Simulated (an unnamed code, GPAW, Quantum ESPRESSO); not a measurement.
## Bands by layer and vacuum level of the (110) face of bcc Ba (4-atom slab)

Aim: the bands that angle-resolved photoemission would see on the (110) face of bcc Ba (4-atom slab), and the vacuum level. Spin–orbit coupling is left out of the bands unless a step names it.

Program: unnamed code, Quantum ESPRESSO 7.5 and GPAW 26.7.0. Level of theory: DFT, LDA, plane-wave PAW, default files, scalar-relativistic, in the first sound run; inputs show where later runs differ. Results are calculated unless marked as measured.

The database entry behind the starting cell differs from later determinations by our own check (0.1 to 0.3 % short, probably kX units), so it need not match the best structure at ambient conditions.

**1. Starting point**

It takes space group Im-3m (No. 229, cubic). Conventional cell: a = 5.013 Å, b = 5.013 Å, c = 5.013 Å, α = 90.00°, β = 90.00°, γ = 90.00°. Ba has 8 Ba at 4.34 Å nearest.

**2. The crystal that the slab is cut from**

The crystal itself, as given and without relaxation, is the reference for what the surface changes.

input.yaml

```yaml
crystal:
  lattice:
    - [-2.5065, 2.5065, 2.5065]
    - [2.5065, -2.5065, 2.5065]
    - [2.5065, 2.5065, -2.5065]
  atoms:
    - { symbol: Ba, position: [0.0, 0.0, 0.0] }
kpoints:
  mp_grid: { grid: [12, 12, 12] }
scf:
  occupations: { method: fermi_dirac, width: 0.05 }
  n_extra_bands: 12
hamiltonian:
  xc: lda
  pseudopotentials: { kind: paw }
output:
  forces: true
  stress: true
  efg: { contact_densities: true }
  dos:
    projected: true
    de: 0.05
    e_range: [-30, 12]
    nscf_kmesh: { grid: [16, 16, 16] }
```

On the command line:

```sh
dft run input.yaml --threads 8 --pin off --max-ram 14336MiB --backend cpu --events-out ev --progress --plain --runs-dir out
```

Numbers of over 12 decimals in the logs are rounded to 6 here.

What it wrote:

```text
scf.n_extra_bands = 12 over 5 filled bands (N_el = 10.0): the run solves 17 bands
Ba: output.efg is read without spin–orbit coupling, which moves field gradients at and beside such atoms by some per cent and up to a factor of two; PAW files take it under magnetization.noncollinear and magnetization.spin_orbit
Engine: dft, aarch64-unknown-linux-gnu
Pseudopotentials: kind: paw
Pseudopotential: Ba, paw, valence charge 10, recommended cutoff 420 eV (normal), Ba.paw
Functional definition: SPW92
  exchange = slater_x
  correlation = pw_c
Crystal: 1 atoms, lattice volume = 62.989 Å³
Basis set: ecut = 420 eV, 1253 PW (Γ)
Bands: 17, of which v1, the nominal top of the filled ones, is band 5 counted from 1 (4 counted from 0)
Symmetry: 48 space group operations
Space group: Im-3m (ITA 229), of the structure as read, at distance tolerance 4.0e-5 Å
k-points: 72 of 1728
Non-local potential: Ba, projectors of the file, l = 0: 3, l = 1: 2, l = 2: 2, l = 3: 2
PAW form: soft (Blöchl's): semilocal exchange-correlation on the pseudo side does not see the compensation charge
PAW frozen core: Ba, regenerated for the run's functional, and the local potential with it (the file was generated under x = pbe(κ = 0.804, μ = 0.219515), c = pbe(β = 0.066725))
PAW one-centre angular grid: Ba, 194 points (default); XC on 64 Gauss nodes
Initial density: superposition of atomic densities (neutral atoms: chi_scale 0, normalization atom), corrected by the library's trained network
Initial wavefunctions: pseudopotential atomic-orbital guess
Functional: x = slater, c = lda
SCF iter   1: F=—  HF=-5779.545821 eV  |F-HF|=—  |Δ(HF+E_count)|=         —  Δρ=3.13e-3  dr2=3.14e-3  ethr=1.77e-3  ⟨swp⟩=6.8  Hψ=9375  notcnv=0  defer=116
preconditioner: auto → Kerker (q_TF=auto, 2.008 Å⁻¹)  [metal: Δε(μ)=0.032 eV  Ē_g=5.442 eV  σ=0.050 eV  W_gap=0.16  n_scr=12 (ndim 8)  ℏωp=6.6 eV  f_vac=0.000  D(μ)=1.33/eV (n_scr^D=12)]
SCF iter   2: F=—  HF=-5779.545446 eV  |F-HF|=—  |Δ(HF+E_count)|=   3.75e-4  Δρ=1.70e-3  dr2=9.85e-4  ethr=3.14e-5  ⟨swp⟩=2.8  Hψ=2191  notcnv=0  defer=403
SCF iter   3: F=—  HF=-5779.545355 eV  |F-HF|=—  |Δ(HF+E_count)|=   9.03e-5  Δρ=2.25e-4  dr2=3.70e-5  ethr=9.85e-6  ⟨swp⟩=2.9  Hψ=1379  notcnv=0  defer=403
SCF iter   4: F=—  HF=-5779.545366 eV  |F-HF|=—  |Δ(HF+E_count)|=   1.03e-5  Δρ=4.65e-5  dr2=1.49e-6  ethr=3.70e-7  ⟨swp⟩=1.9  Hψ=896  notcnv=0  defer=403
iter 5 did not close the SCF: its close was put off for the readings that it lacked (scf_convergence_deferred on its scf_iter line)
SCF iter   5: F=-5779.545366 eV  HF=-5779.545366 eV  |F-HF|=4.28e-10  |Δ(HF+E_count)|=   6.47e-7  Δρ=8.90e-6  dr2=6.72e-8  ethr=1.49e-8  ⟨swp⟩=2.6  Hψ=1190  notcnv=0  defer=403
SCF iter   6: F=-5779.545366 eV  HF=-5779.545366 eV  |F-HF|=7.93e-10  |Δ(HF+E_count)|=   8.84e-9  Δρ=1.99e-6  dr2=3.60e-9  ethr=6.72e-10  ⟨swp⟩=7.7  Hψ=7806  notcnv=0
SCF 1 converged in 6 iterations: F = -5779.545366 eV  dr2 = 3.60e-9
  greatest PAW one-centre occupation: 0.960 electrons in one spin orbital (limit 2), on the Ba atom at site 0 (counted from 0), in its partial waves of l = 0
NSCF: frozen V_eff on 145 k-points
SCF converged after 6 iterations
Free energy (F): -5779.545366 eV
Harris-Foulkes:  -5779.545366 eV  (|F-HF|=7.93e-10)
Internal energy: -5779.534593 eV  (E = F + TS)
E sigma→0 (E₀):  -5779.539980 eV
Entropy (-TS):   -0.010773 eV (-10.773 meV/atom)
Fermi energy:    5.599789 eV
--- Per-component energies (eV) ---
  E_band       = -87.226315
  E_kinetic    = 166.320712
  E_local      = -380.265962  (includes V_loc(G=0)·N_el)
  E_nonlocal   = 60.180410
  E_hartree    = 119.264981
  E_xc         = -164.949159
  E_vxc        = -133.350971  (∫ρ·V_xc dr)
  E_paw        = -5057.690336  (= ΣΔE_a)
  E_vpaw       = -38.639672  (= ΣTr[D̂ρ^β])
  E_aug_tail   = -0.000002  (compensation charges beyond the density's cutoff)
  E_ewald      = -522.677753
  E_core_change = 0.282516  (= ΣΔE_core)
  E_smearing   = -0.010773  (= −TS)
  E_closure    = 0.000000  (closes the sum)
  Σ components = -5779.545366   (vs F -5779.545366, Δ=0.00e0)
--- Forces (eV/Å), atoms counted from 1 ---
  atom   1  Ba     0.00000000    -0.00000000    -0.00000000
  max |Σ_I F_I| component: 1.03e-31 eV/Å
--- Stress (GPa, compression-positive) ---
       -1.287143       0.000000       0.000000
        0.000000      -1.287143       0.000000
       -0.000000      -0.000000      -1.287143
  P = ⅓ Tr σ = -1.2871 GPa (-12.871 kbar)
--- PAW observables at the nuclei: V_zz in 10²¹ V/m², potentials from the cell's mean, atoms counted from 1 ---
  atom   1  Ba V_zz =    -0.000000   η = 0.0000   by run symmetry: forbidden
            electrostatic potential = -9618.971436 V   contact ρ = 2057548.833668 e/Å³
--- Band table (eV; the first three rows and the last of 72) ---
  k-point 0: bands = [... 1 lower, -8.1949, -8.1949, -8.1949, 2.8390, 7.3674, 7.3674, 7.3674, 8.8216, ... 8 higher]
  k-point 1: bands = [... 1 lower, -8.2286, -8.2053, -8.1951, 2.9700, 7.2573, 7.3056, 7.4931, 8.6161, ... 8 higher]
  k-point 2: bands = [... 1 lower, -8.3188, -8.2335, -8.1956, 3.3369, 6.9977, 7.0564, 7.8632, 8.4404, ... 8 higher]
  k-point 71: bands = [... 1 lower, -8.5208, -8.5208, -8.5208, 5.0768, 5.0768, 9.6054, 9.6054, 9.6054, ... 8 higher]
```

It took 3.3 s on 8 threads of Arm Neoverse N1, shared host; peak memory 0.45 GiB; 15 s of CPU time.

Reading the cycles: dr2 is the Hartree energy of the density residual (eV), the measure of convergence; HF is the Harris–Foulkes estimate of the energy, which meets the free energy F at convergence.

Numbers from this step:

* free energy: -5779.5454 eV
* energy at zero smearing: -5779.5400 eV
* smearing term TS: 0.01077 eV
* Fermi energy: 5.600 eV
* symmetry operations: 48
* pressure: -1.287 GPa
* zero of energy: Fermi level
* share of occupied states in no projected shell: 0.0587 of the occupied states in the window
* DOS at the Fermi level: 1.185 states/eV/cell

The DOS has structure finer than the step of the table below, so its rows give means over 1 eV, whole bins alone (the curve runs from -30.0 to 6.33 eV). Peaks (eV: height): total -28.9: 20, -14.2: 13.1, -13.9: 16.5, 3.7: 5.40; Ba 5d* 0.5: 4.32, 3.7: 5.27, 5.5: 5.59; Ba 6s -28.9: 0.260, -14.2: 0.184, -0.8: 1.07, 3.6: 0.215; Ba 6p -0.9: 0.0248, 0.9: 0.00771; Ba 5s -28.9: 19.7.

* holds the states left over by the projection beside any projected weight of its own. The DOS by E, zero at the Fermi level; means over each step; values in states/eV/cell:

| E (eV) | total | Ba 5d* | Ba 6s | Ba 6p | Ba 5s | Ba 5p |
| --- | --- | --- | --- | --- | --- | --- |
| -29 | 2.00 | 0 | 0.0260 | 0 | 1.97 | 1.1e-4 |
| -28 | 0 | 0 | 0 | 0 | 0 | 0 |
| -27 | 0 | 0 | 0 | 0 | 0 | 0 |
| -26 | 0 | 0 | 0 | 0 | 0 | 0 |
| -25 | 0 | 0 | 0 | 0 | 0 | 0 |
| -24 | 0 | 0 | 0 | 0 | 0 | 0 |
| -23 | 0 | 0 | 0 | 0 | 0 | 0 |
| -22 | 0 | 0 | 0 | 0 | 0 | 0 |
| -21 | 0 | 0 | 0 | 0 | 0 | 0 |
| -20 | 0 | 0 | 0 | 0 | 0 | 0 |
| -19 | 0 | 0 | 0 | 0 | 0 | 0 |
| -18 | 0 | 0 | 0 | 0 | 0 | 0 |
| -17 | 0 | 0 | 0 | 0 | 0 | 0 |
| -16 | 0 | 0 | 0 | 0 | 0 | 0 |
| -15 | 0 | 0 | 0 | 0 | 0 | 0 |
| -14 | 6.00 | 0 | 0.0406 | 0 | 0 | 5.96 |
| -13 | 0 | 0 | 0 | 0 | 0 | 0 |
| -12 | 0 | 0 | 0 | 0 | 0 | 0 |
| -11 | 0 | 0 | 0 | 0 | 0 | 0 |
| -10 | 0 | 0 | 0 | 0 | 0 | 0 |
| -9 | 0 | 0 | 0 | 0 | 0 | 0 |
| -8 | 0 | 0 | 0 | 0 | 0 | 0 |
| -7 | 0 | 0 | 0 | 0 | 0 | 0 |
| -6 | 0 | 0 | 0 | 0 | 0 | 0 |
| -5 | 0 | 0 | 0 | 0 | 0 | 0 |
| -4 | 0 | 0 | 0 | 0 | 0 | 0 |
| -3 | 0.0170 | 5.7e-5 | 0.0169 | 1.4e-4 | 0 | 0 |
| -2 | 0.241 | 0.00355 | 0.230 | 0.00685 | 0 | 0 |
| -1 | 0.890 | 0.135 | 0.735 | 0.0205 | 0 | 0 |
| 0 | 1.47 | 0.990 | 0.468 | 0.00742 | 0 | 0 |
| 1 | 3.01 | 2.93 | 0.0785 | 0.00346 | 0 | 0 |
| 2 | 1.07 | 1.02 | 0.0463 | 6.4e-4 | 0 | 0 |
| 3 | 2.23 | 2.18 | 0.0555 | 9.8e-4 | 0 | 0 |
| 4 | 2.25 | 2.15 | 0.0906 | 0.00121 | 0 | 0 |
| 5 | 1.79 | 1.74 | 0.0491 | 3.2e-4 | 0 | 0 |

The spectra weight each projected shell by its atomic cross section (Dirac–Hartree–Slater) and angular factor, for unpolarised light with the analyser at 45° from the beam. Broadening, on top of any smearing of the DOS itself: a Gaussian of 0.15 eV and a Lorentzian of 0.1 eV plus 0.08 times the binding energy (full widths), Fermi edge at 300 K. Curves are cut 10 eV under the photon energy, above any shell that the free atom's threshold puts out of reach, or at the lower edge of the window: 11.2 eV at 21.2 eV, 30 eV at 40.8 eV, 30 eV at 1486.7 eV and 30 eV at 8047.8 eV. Dipole terms alone, which is rough above 3 keV; no background, satellites or final-state effects.

Share of each shell in the spectrum's area (%), by photon energy:

| shell | 21.2 eV | 40.8 eV | 1486.7 eV | 8047.8 eV |
| --- | --- | --- | --- | --- |
| Ba 5s | 0.0 | 2.1 | 19.0 | 26.9 |
| Ba 6s | 1.7 | 0.9 | 1.7 | 2.4 |
| Ba 5p | 0.0 | 89.6 | 76.5 | 70.0 |
| Ba 5d* | 98.2 | 7.3 | 2.8 | 0.7 |

Cross sections used, in Mb an electron:

| shell | 21.2 eV | 40.8 eV | 1486.7 eV | 8047.8 eV |
| --- | --- | --- | --- | --- |
| Ba 5s | - | 0.039 | 0.0014 | 5.8e-5 |
| Ba 6s | 0.019 | 0.019 | 1.3e-4 | 5.2e-6 |
| Ba 5p | - | 0.44 | 0.0014 | 3.4e-5 |
| Ba 5d* | 2.4 | 0.35 | 4.6e-4 | 2.9e-6 |

At the Fermi level the DOS is 1.19 states/eV a cell.

**3. Relaxation**

System of this step: Ba. The cell holds 4 atoms: 4 Ba. Cell: a = 4.341 Å, b = 7.089 Å, c = 24.634 Å, α = 90.0°, β = 90.0°, γ = 144.7°. It derives from Ba. How the cell was made: stoichiometric; both faces alike. Regions: L1, 1 atom (1 Ba); L2, 1 atom (1 Ba); L3, 1 atom (1 Ba); rest, 1 atom (1 Ba). Vacuum lies along c.

The cut or typed positions aren't at rest, and spectra shift with geometry, so the relaxation comes first. 2 atoms are held to stand for the bulk.

input.yaml

```yaml
crystal:
  lattice:
    - [4.3413853492, 0.0, 0.0]
    - [-5.7885137989, 4.0930973602, 0.0]
    - [0.0, 0.0, 24.6341788823]
  atoms:
    - { symbol: Ba, position: [0.0, 0.0, 0.71584196] }
    - { symbol: Ba, position: [0.0, 0.5, 0.57194732] }
    - { symbol: Ba, position: [0.0, 0.0, 0.42805268] }
    - { symbol: Ba, position: [0.0, 0.5, 0.28415804] }
kpoints:
  mp_grid: { grid: [12, 12, 1] }
scf:
  occupations: { method: fermi_dirac, width: 0.05 }
  n_extra_bands: 8
hamiltonian:
  xc: lda
  pseudopotentials: { kind: paw }
output:
  forces: true
  write_potential: true
  volumetric_format: []
relax:
  f_tol: 0.03
  max_steps: 45
  constraints: [{ sites: [1, 2] }]
```

What it wrote:

```text
[...]
Crystal: 4 atoms, lattice volume = 437.742 Å³
Basis set: ecut = 420 eV, 8593 PW (Γ)
Bands: 28, of which v1, the nominal top of the filled ones, is band 20 counted from 1 (19 counted from 0)
Symmetry: 8 space group operations
[...]
k-points: 43 of 144
[...]
SCF iter   1: F=—  HF=-23117.346868 eV  |F-HF|=—  |Δ(HF+E_count)|=         —  Δρ=2.51e-3  dr2=2.48e-2  ethr=1.77e-3  ⟨swp⟩=14.1  Hψ=9055  notcnv=0
[...]
SCF iter   6: F=-23117.344521 eV  HF=-23117.344521 eV  |F-HF|=5.80e-8  |Δ(HF+E_count)|=   3.91e-7  Δρ=9.91e-6  dr2=4.86e-7  ethr=2.79e-8  ⟨swp⟩=11.1  Hψ=10161  notcnv=0
SCF 1 converged in 6 iterations: F = -23117.344521 eV  dr2 = 4.86e-7
[...]
relax step   1: F+E_penalty+E_count = -23117.34452073 eV  Δ(F+E_penalty+E_count) = +0.000e0 eV  max|allowed force component| = 2.019e-1 eV/Å  Δτ_max = 0.0000 Å  (6 SCF iters, dr2 threshold 2.25e-5 eV, accepted)
[...]
iter 1 solved again at ethr=3.52e-4 eV; its pass at ethr=3.10e-3 eV (dr2=1.41e-1 eV) is discarded
[...]
SCF iter   6: F=-23117.380355 eV  HF=-23117.380356 eV  |F-HF|=4.04e-7  |Δ(HF+E_count)|=   4.42e-7  Δρ=5.96e-6  dr2=6.19e-7  ethr=6.37e-9  ⟨swp⟩=9.8  Hψ=9192  notcnv=0
SCF 2 converged in 6 iterations: F = -23117.380355 eV  dr2 = 6.19e-7
relax step   2: F+E_penalty+E_count = -23117.38035530 eV  Δ(F+E_penalty+E_count) = -3.583e-2 eV  max|allowed force component| = 1.347e-1 eV/Å  Δτ_max = 0.1059 Å  (6 SCF iters, dr2 threshold 2.55e-6 eV, accepted)
[...]
SCF iter   7: F=-23117.403872 eV  HF=-23117.403872 eV  |F-HF|=2.54e-8  |Δ(HF+E_count)|=   1.14e-7  Δρ=3.13e-6  dr2=8.15e-8  ethr=2.84e-9  ⟨swp⟩=10.8  Hψ=8822  notcnv=0
SCF 3 converged in 7 iterations: F = -23117.403872 eV  dr2 = 8.15e-8
relax step   3: F+E_penalty+E_count = -23117.40387184 eV  Δ(F+E_penalty+E_count) = -2.352e-2 eV  max|allowed force component| = 2.042e-2 eV/Å  Δτ_max = 0.1950 Å  (7 SCF iters, dr2 threshold 1.13e-6 eV, accepted)
[...]
SCF iter   2: F=-23117.403872 eV  HF=-23117.403872 eV  |F-HF|=5.56e-8  |Δ(HF+E_count)|=  3.64e-11  Δρ=1.67e-6  dr2=6.52e-8  ethr=2.04e-10  ⟨swp⟩=9.3  Hψ=7551  notcnv=0
SCF 4 converged in 2 iterations: F = -23117.403872 eV  dr2 = 6.52e-8
relax step   4: F+E_penalty+E_count = -23117.40387181 eV  Δ(F+E_penalty+E_count) = +3.016e-8 eV  max|allowed force component| = 2.047e-2 eV/Å  Δτ_max = 0.0000 Å  (2 SCF iters, accepted)
NSCF: frozen V_eff on 43 k-points
the band table was solved once a step of the walk had ended and its energy, with any forces and stress, was formed, with the checks that follow a solve (6848 applications of the Hamiltonian). They found nothing against the state; the energy, forces and stress were not computed again (output.eigenvalues in the input reference)
WARN: The output density's exchange-correlation potential varies sharply where the density is thin. Do not read a vacuum level from v_tot or v_xc, or from such a field of the output density. On a cell that repeats whose density bears no net charge and no dipole along the vacuum's axis use v_es (v_loc + v_h of the components); under efield.dipole_correction with no amplitude use v_es + v_field, which holds any externa [...]
SCF converged after 2 iterations
Free energy (F): -23117.403872 eV
[...]
Internal energy: -23117.358915 eV  (E = F + TS)
E sigma→0 (E₀):  -23117.381394 eV
Entropy (-TS):   -0.044956 eV (-11.239 meV/atom)
Fermi energy:    2.228164 eV
[...]
--- Forces (eV/Å), atoms counted from 1 ---
  atom   1  Ba     0.00000000     0.00000000     0.02046741
  atom   2  Ba     0.00000000     0.00000000    -0.16658805
  atom   3  Ba     0.00000000     0.00000000     0.16658805
  atom   4  Ba     0.00000000     0.00000000    -0.02046741
  max |Σ_I F_I| component: 1.04e-17 eV/Å
--- Band table (eV; the first three rows and the last of 43) ---
  k-point 0: bands = [... 16 lower, -0.3747, 0.0794, 0.7683, 1.2194, 2.6426, 2.6795, 2.8271, 2.9666, ... 4 higher]
  k-point 1: bands = [... 16 lower, -0.2764, 0.1725, 0.8564, 1.3162, 2.6630, 2.6918, 2.8320, 2.9585, ... 4 higher]
  k-point 2: bands = [... 16 lower, 0.0027, 0.4305, 1.0887, 1.5781, 2.6781, 2.7075, 2.8436, 2.9058, ... 4 higher]
  k-point 42: bands = [... 16 lower, 1.4318, 1.6824, 1.7976, 1.8348, 1.9012, 2.1445, 2.8610, 2.9128, ... 4 higher]
--- Relaxed structure (4 steps of the walk, 4 accepted, 0 SCFs on fresh bases) ---
  F+E_penalty+E_count = -23117.40387181 eV   max|allowed force component| = 2.047e-2 eV/Å
  atoms:
    - { symbol: Ba, position: [0, 0, 0.703628] }
    - { symbol: Ba, position: [-1.1102230246251565e-16, 0.500000, 0.57194732] }
    - { symbol: Ba, position: [0.0, 0.0, 0.42805268] }
    - { symbol: Ba, position: [-1.1102230246251565e-16, 0.500000, 0.296372] }
```

Elapsed: 34 s, on 8 threads; peak memory 1.3 GiB; 4.4 min of CPU time.

Relaxation path:

| step | energy less that of the first step (eV) | largest force component (eV/Å) |
| --- | --- | --- |
| 1 | 0.0000 | 0.2019 |
| 2 | -0.0358 | 0.1347 |
| 3 | -0.0594 | 0.0204 |
| 4 | -0.0594 | 0.0205 |

Forces are held to the 8 operations that the run works with; a distortion that breaks them can't arise in this run.

The atoms that moved most (Å):

| atom | dx | dy | dz | length |
| --- | --- | --- | --- | --- |
| Ba1 | 0.000 | 0.000 | -0.301 | 0.301 |
| Ba4 | 0.000 | 0.000 | 0.301 | 0.301 |

Final coordinates:

```xyz
4
Lattice="4.3414 0.0000 0.0000 -5.7885 4.0931 0.0000 0.0000 0.0000 24.6342" Properties=species:S:1:pos:R:3
Ba    0.0000    0.0000   17.3333
Ba   -2.8943    2.0465   14.0895
Ba    0.0000    0.0000   10.5447
Ba   -2.8943    2.0465    7.3009
```

Numbers from this step:

| Property | Result |
| --- | --- |
| free energy | -23117.4039 eV |
| energy at zero smearing | -23117.3814 eV |
| smearing term TS | 0.04496 eV |
| Fermi energy | 2.228 eV |
| symmetry operations | 8 |
| work function, upper face | 2.559 eV |
| work function, lower face | 2.559 eV |

The relaxation ends 15 meV an atom lower, with a largest force component of 0.020 eV/Å on the free atoms.

(Continued in part 2 of 7.)

[Logs are printed without paths, hosts, clocks, repeated set-up lines and the standing remarks that a program may print on its own settings, such as how far it seeks lower states.]

[Hosts, paths, dates, database ids (printed as entryN), source tags and the programs' standing remarks are cut or masked in the printed files.]

[Maps of the electrostatic potential energy from the unnamed code leave out the sawtooth potential of an applied field or a dipole correction, so their vacuum need not be flat; work functions include it.]
